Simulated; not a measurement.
## TlCl: pressure against volume, fitted and tested on a withheld row

The database entry behind the starting cell differs from later determinations by our own check (0.1 to 0.3 % short, probably kX units), so it need not match the best structure at ambient conditions.

System: TlCl, 1 Tl and 1 Cl in the cell, space group Pm-3m. From the study “TlCl: band edges against volume”.

Method: DFT LDA, scalar-relativistic, plane waves, PAW. Settings shared by all rows: cutoff 420 eV, 8×8×8 k-mesh, Gaussian occupations, smearing width 0.02 eV. A parabola through the 4 points from -1.9 to 2.7 GPa with the conduction minimum at X gives a gap of 1.57 eV and a slope of -78 meV/GPa at zero pressure. Semilocal functionals usually give gaps that are too small, and light masses that are too light along with them. Spin–orbit coupling is left out, which can shift and split bands of the heavier elements.

Each row is one run; the cell is scaled evenly and the fractional positions agree within 0.0002.

Results; the value marked ? is withheld (times on 4 threads of Arm Neoverse V2, shared host):

```tsv
volume (Å³/atom)	pressure (GPa)	time
21.423	9.23	0.42 s
22.683	5.18	0.41 s
23.691	?	0.48 s
24.447	1.24	0.48 s
25.959	-1.03	0.48 s
26.715	-1.89	0.49 s
```

Q: Choose a law, fit it, and give the withheld pressure (volume = 23.691 Å³/atom).

**Law.** The bulk modulus is B = −dP/d ln V, and it changes with volume, so the pressure is fitted as a parabola in u = ln(V/24.447). In symbols, P = c0 + c1 u + c2 u², with pressure in GPa.

**Fit.** Least squares on 5 rows gives c0 = 1.2097, c1 = -44.9929 and c2 = 117.703.

```tsv
volume (Å³/atom)	u	computed	fit	computed − fit
21.423	-0.13204	9.23	9.203	0.027
22.683	-0.074892	5.18	5.239	-0.059
24.447	0	1.24	1.210	0.030
25.959	0.060011	-1.03	-1.066	0.036
26.715	0.088718	-1.89	-1.856	-0.034
```

At V = 24.447, where u = 0, the slope gives B = −dP/d ln V = 45 GPa. The fit crosses zero pressure at u = 0.0291, V = 25.17 Å³/atom.

**Prediction.** At volume = 23.691 Å³/atom, u = -0.031412, so the law predicts 2.739 GPa. The computed value is 2.73 GPa, 0.009 below the prediction (0.3 % of it). The row lies between fitted rows, so this is an interpolation. The miss is smaller than the rms residual of the fit, 0.039.

[Launcher and loader lines and one remark on files are left out of these logs.]

[Logs are printed without paths, hosts, clocks, repeated set-up lines and the standing remarks that a program may print on its own settings, such as how far it seeks lower states.]

[Hosts, paths, dates, database ids (printed as entryN), source tags and the programs' standing remarks are cut or masked in the printed files.]
